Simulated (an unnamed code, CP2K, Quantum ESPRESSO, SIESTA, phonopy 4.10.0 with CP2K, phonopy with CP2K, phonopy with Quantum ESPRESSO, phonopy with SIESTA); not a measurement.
# FeSi2 (Linzhiite): zone-centre modes from displaced atoms, part 2 of 2

Aim: the zone-centre modes of FeSi2 (Linzhiite) from the forces on displaced atoms, in more than one program.

Quantum ESPRESSO 7.5; DFT LDA, plane waves, GBRV ultrasoft pseudopotentials (first level; the others are named where they enter).

So far, highest optical zone-centre mode (no LO-TO term) (cm⁻¹): step 5 (force constants by phonopy, Quantum ESPRESSO LDA (own cell)) 565; step 8 (force constants by phonopy, SIESTA LDA SZP) 604; step 12 (from forces to phonons, CP2K LDA DZVP-MOLOPT-SR-GTH) 565.

### 14. Relaxing the atoms, CP2K GFN1-xTB

The cell is kept, and the atoms are brought to rest at this level, so that the force constants belong to its own geometry. Extended tight binding keeps a minimal basis and fitted matrix elements, to save cost against DFT; its parameters were fitted to molecules.

This step: GFN1-xTB tight binding, periodic (CP2K 2026.2).

The input, relax.py:

```python
import os
import numpy as np
from ase.io import read, write
from ase.calculators.cp2k import CP2K
from ase.constraints import FixSymmetry
from ase.optimize import BFGS

INP = '''&FORCE_EVAL
 &DFT
  &QS
   METHOD xTB
   EPS_DEFAULT 1E-12
   &XTB
    GFN_TYPE 1
    DO_EWALD T
    CHECK_ATOMIC_CHARGES F
   &END
  &END
  &POISSON
   &EWALD
    EWALD_TYPE SPME
    ALPHA 1.0
    GMAX 75
   &END
  &END
  &KPOINTS
   SCHEME MONKHORST-PACK 16 16 8
   GAMMA_CENTERED T
  &END
  &SCF
   EPS_SCF 1E-6
   SCF_GUESS ATOMIC
   ADDED_MOS 8
   &DIAGONALIZATION
   &END
   &MIXING
    METHOD BROYDEN_MIXING
    ALPHA 0.2
    NBUFFER 10
   &END
   &SMEAR
    METHOD FERMI_DIRAC
    ELECTRONIC_TEMPERATURE 1160
   &END
  &END
 &END
&END'''

def calculator(label):
    return CP2K(command='mpirun -n 4 cp2k.psmp -s', label=label, xc=None, basis_set=None, basis_set_file=None, potential_file=None,
                pseudo_potential=None, cutoff=None, max_scf=200, poisson_solver=None, stress_tensor=False, print_level='MEDIUM', inp=INP)

atoms = read('POSCAR')
atoms.set_constraint(FixSymmetry(atoms, symprec=1e-3))
atoms.calc = calculator('relax')
opt = BFGS(atoms, trajectory='relax.traj')
if not opt.run(fmax=0.002, steps=80):
    raise RuntimeError('relaxation not converged')
print('cell', atoms.cell.cellpar().round(4), 'volume per atom', round(atoms.get_volume() / len(atoms), 4))
```

The input, POSCAR:

```
Fe Si
 1.0000000000000000
     2.6598653999999993    0.0000000000000000    0.0000000000000000
     0.0000000000000000    2.6598653999999993    0.0000000000000000
     0.0000000000000000    0.0000000000000000    5.0679171000000007
 Fe  Si 
   1   2
Direct
  0.0000000000000000  0.0000000000000000  0.0000000000000000
  0.5000000000000000  0.5000000000000000  0.2713587000000000
  0.5000000000000000  0.5000000000000000  0.7286413000000000
```

Launch:

```
> python relax.py
```

Hardware: 4 MPI ranks of Arm Neoverse V2, shared host.

Step by step:

```tsv
step	energy less that of the first step (eV)	largest force (eV/Å)
1	0.0000	0.6737
2	-0.0089	0.2414
3	-0.0101	0.0076
4	-0.0100	0.0000
```

The atoms that moved most (Å):

```tsv
atom	dx	dy	dz	length
Si3	0.000	0.000	-0.015	0.015
Si2	0.000	0.000	0.015	0.015
```

Final coordinates:

```
Fe Si
1.0
     2.65987    0.00000    0.00000
     0.00000    2.65987    0.00000
     0.00000    0.00000    5.06792
Fe Si
1 2
Cartesian
  0.0000 0.0000 0.0000
  1.3299 1.3299 1.3901
  1.3299 1.3299 3.6779
```

The free energy falls by 3.3 meV an atom, and the optimiser's largest gradient ends at 4.8e-5 eV/Å.

### 15. Forces on displaced atoms, CP2K GFN1-xTB

The input, forces.py:

```python
import os
import numpy as np
from ase.io import read, write
from ase.calculators.cp2k import CP2K
from glob import glob

INP = '''&FORCE_EVAL
 &DFT
  &QS
   METHOD xTB
   EPS_DEFAULT 1E-12
   &XTB
    GFN_TYPE 1
    DO_EWALD T
    CHECK_ATOMIC_CHARGES F
   &END
  &END
  &POISSON
   &EWALD
    EWALD_TYPE SPME
    ALPHA 1.0
    GMAX 75
   &END
  &END
  &KPOINTS
   SCHEME MONKHORST-PACK 16 16 8
   GAMMA_CENTERED T
  &END
  &SCF
   EPS_SCF 1E-6
   SCF_GUESS ATOMIC
   ADDED_MOS 8
   &DIAGONALIZATION
   &END
   &MIXING
    METHOD BROYDEN_MIXING
    ALPHA 0.2
    NBUFFER 10
   &END
   &SMEAR
    METHOD FERMI_DIRAC
    ELECTRONIC_TEMPERATURE 1160
   &END
  &END
 &END
&END'''

def calculator(label):
    return CP2K(command='mpirun -n 4 cp2k.psmp -s', label=label, xc=None, basis_set=None, basis_set_file=None, potential_file=None,
                pseudo_potential=None, cutoff=None, max_scf=200, poisson_solver=None, stress_tensor=False, print_level='MEDIUM', inp=INP)

forces = []
for name in sorted(glob('POSCAR-*')):
    atoms = read(name, format='vasp')
    atoms.calc = calculator(name.replace('POSCAR', 'disp'))
    forces.append(atoms.get_forces())
    print(name, 'energy', round(atoms.get_potential_energy(), 6), 'eV  largest force', round(float(abs(forces[-1]).max()), 5), 'eV/A', flush=True)
    atoms.calc.close()
np.save('forces.npy', np.array(forces))
```

POSCAR, as its differences from that of step 14:

```diff
@@ -9,3 +9,3 @@
   0.0000000000000000  0.0000000000000000  0.0000000000000000
-  0.5000000000000000  0.5000000000000000  0.2713587000000000
-  0.5000000000000000  0.5000000000000000  0.7286413000000000
+  0.5000000000000000  0.5000000000000000  0.2742860000000000
+  0.5000000000000000  0.5000000000000000  0.7257140000000000
```

The input, displace.py:

```python
import phonopy
from phonopy.interface.calculator import read_crystal_structure, write_supercells_with_displacements

cell, info = read_crystal_structure('POSCAR', interface_mode='vasp')
ph = phonopy.Phonopy(cell, supercell_matrix=[1, 1, 1], primitive_matrix='P')
ph.generate_displacements(distance=0.03)
write_supercells_with_displacements('vasp', ph.supercell, ph.supercells_with_displacements)
ph.save('phonopy_disp.yaml')
print(len(ph.supercells_with_displacements), 'displaced supercells of', len(ph.supercell), 'atoms')
```

Launch:

```
> python displace.py
> python forces.py
```

Hardware: 4 MPI ranks.

Numbers from this step:

```
net force left over, by displaced cell : 0, 0, 0 eV/Å
```

The largest force components lie between 0.44 and 0.74 eV/Å.

### 16. Force constants by phonopy, CP2K GFN1-xTB

The input, phonons.py:

```python
import numpy as np
import phonopy

ph = phonopy.load('phonopy_disp.yaml', produce_fc=False, is_nac=False)
f = np.load('forces.npy')
ph.forces = f - f.mean(axis=1, keepdims=True)
ph.produce_force_constants()
ph.symmetrize_force_constants()
ph.run_qpoints([[0, 0, 0]])
print('THz', np.round(ph.qpoints.frequencies[0], 3))
ph.set_irreps([0, 0, 0], degeneracy_tolerance=0.05)
ph.show_irreps()
```

Launch:

```
> python phonons.py
```

Numbers from this step:

* highest optical zone-centre mode (no LO-TO term): 674.0 cm⁻¹
* lowest optical zone-centre mode: 272.4 cm⁻¹

No LO-TO term; unit eigenvectors of the mass-weighted matrix. Modes at Γ, with each element's share of the kinetic energy:

```tsv
mode	frequency (cm⁻¹)	Fe %	Si %
1	0.0	50	50
2	0.0	50	50
3	0.0	50	50
4	272.4	0	100
5	272.4	0	100
6	392.6	50	50
7	392.6	50	50
8	398.8	50	50
9	674.0	0	100
```

The highest optical mode goes from 565 cm⁻¹ in the first level to 674 cm⁻¹ in the same cell, which was relaxed with LDA and not with GFN1-xTB.

### 17. The two compared: Quantum ESPRESSO LDA GBRV ultrasoft 45 (own cell) and CP2K GFN1-xTB

Numbers from this step:

```
root-mean-square difference : 76.21 cm⁻¹
largest difference          : 109.4 cm⁻¹
```

Mode numbers are those of the first run; the acoustic modes at Γ are left out. Frequencies side by side, by row:

```tsv
q (reciprocal lattice)	mode	Quantum ESPRESSO LDA GBRV ultrasoft 45 (own cell) (cm⁻¹)	CP2K GFN1-xTB (cm⁻¹)
0 0 0	4	231.9	272.4
0 0 0	5	231.9	272.4
0 0 0	6	296	392.6
0 0 0	7	296	392.6
0 0 0	8	368.6	398.8
0 0 0	9	564.6	674
```

The largest difference on the solved modes is 109.4 cm⁻¹, 19 % of the first level's highest frequency, between 565 and 674 cm⁻¹ as paired by rank.

### 18. All levels side by side

Results are set side by side.

Optical modes at the zone centre, no LO-TO term. Levels:

```tsv
level	volume (Å³/atom)	highest (cm⁻¹)	median (cm⁻¹)	lowest optical (cm⁻¹)	imaginary modes
Quantum ESPRESSO LDA GBRV ultrasoft 45 (own cell)	11.95	564.6	296	231.9	0
SIESTA LDA SZP	11.95	604.3	304.5	229.9	0
CP2K LDA DZVP-MOLOPT-SR-GTH 1200	11.95	564.6	294.7	232.7	0
CP2K GFN1-xTB	11.95	674	392.6	272.4	0
```

The highest mode spans 564.6 to 674.0 cm⁻¹ over the rows.

### 19. Outcome

```json
{
  "space group after relaxation": "P4/mmm",
  "highest and lowest optical mode, Quantum ESPRESSO LDA GBRV ultrasoft 45 (own cell)": "565 and 232 cm⁻¹",
  "highest and lowest optical mode, SIESTA LDA SZP": "604 and 230 cm⁻¹",
  "highest and lowest optical mode, CP2K LDA DZVP-MOLOPT-SR-GTH 1200": "565 and 233 cm⁻¹",
  "highest and lowest optical mode, CP2K GFN1-xTB": "674 and 272 cm⁻¹",
  "highest optical zone-centre mode (no LO-TO term) (first level)": "564.6 cm⁻¹"
}
```

In words: With Quantum ESPRESSO LDA the optical modes of FeSi2 (Linzhiite) at the zone centre run from 232 to 565 cm⁻¹, so it is stable at Γ. In the first level's cell, CP2K LDA DZVP-MOLOPT-SR-GTH 1200 misses Quantum ESPRESSO LDA GBRV ultrasoft 45 by 0.17 %, and CP2K GFN1-xTB, the farthest, misses it by 13 % of its highest frequency (root mean square). Of the further levels SIESTA LDA SZP and CP2K LDA DZVP-MOLOPT-SR-GTH 1200 stand closest, 3.1 % apart by the same measure. Where modes are paired by rank, a crossing of modes can hide larger changes than these shares show. No row of the table has an imaginary mode at the zone centre; other wavevectors were not solved. Fitted and semiempirical models are trusted only near the systems that they were fitted to. These are harmonic frequencies at zero temperature: anharmonic shifts and linewidths and thermal expansion are left out. In a metal the frequencies hang on the k mesh and the smearing, most of all near Kohn anomalies. The runs are without spin polarisation, although the cell has an odd electron count or an open d or f shell, so a magnetic state was not tested. The unnamed code's run uses PAW files made for PBE under another functional. The electrons are smeared by 0.0999611 and 0.1 eV in the forces, which acts like an electron temperature; in a metal or semimetal, modes can move by several per cent with it and with the k mesh.

[Host names and launcher messages were left out of these logs when they were recorded.]

[Logs are printed without paths, hosts, clocks, repeated set-up lines and the standing remarks that a program may print on its own settings, such as how far it seeks lower states.]

[Hosts, paths, dates, database ids (printed as entryN), source tags and the programs' standing remarks are cut or masked in the printed files.]
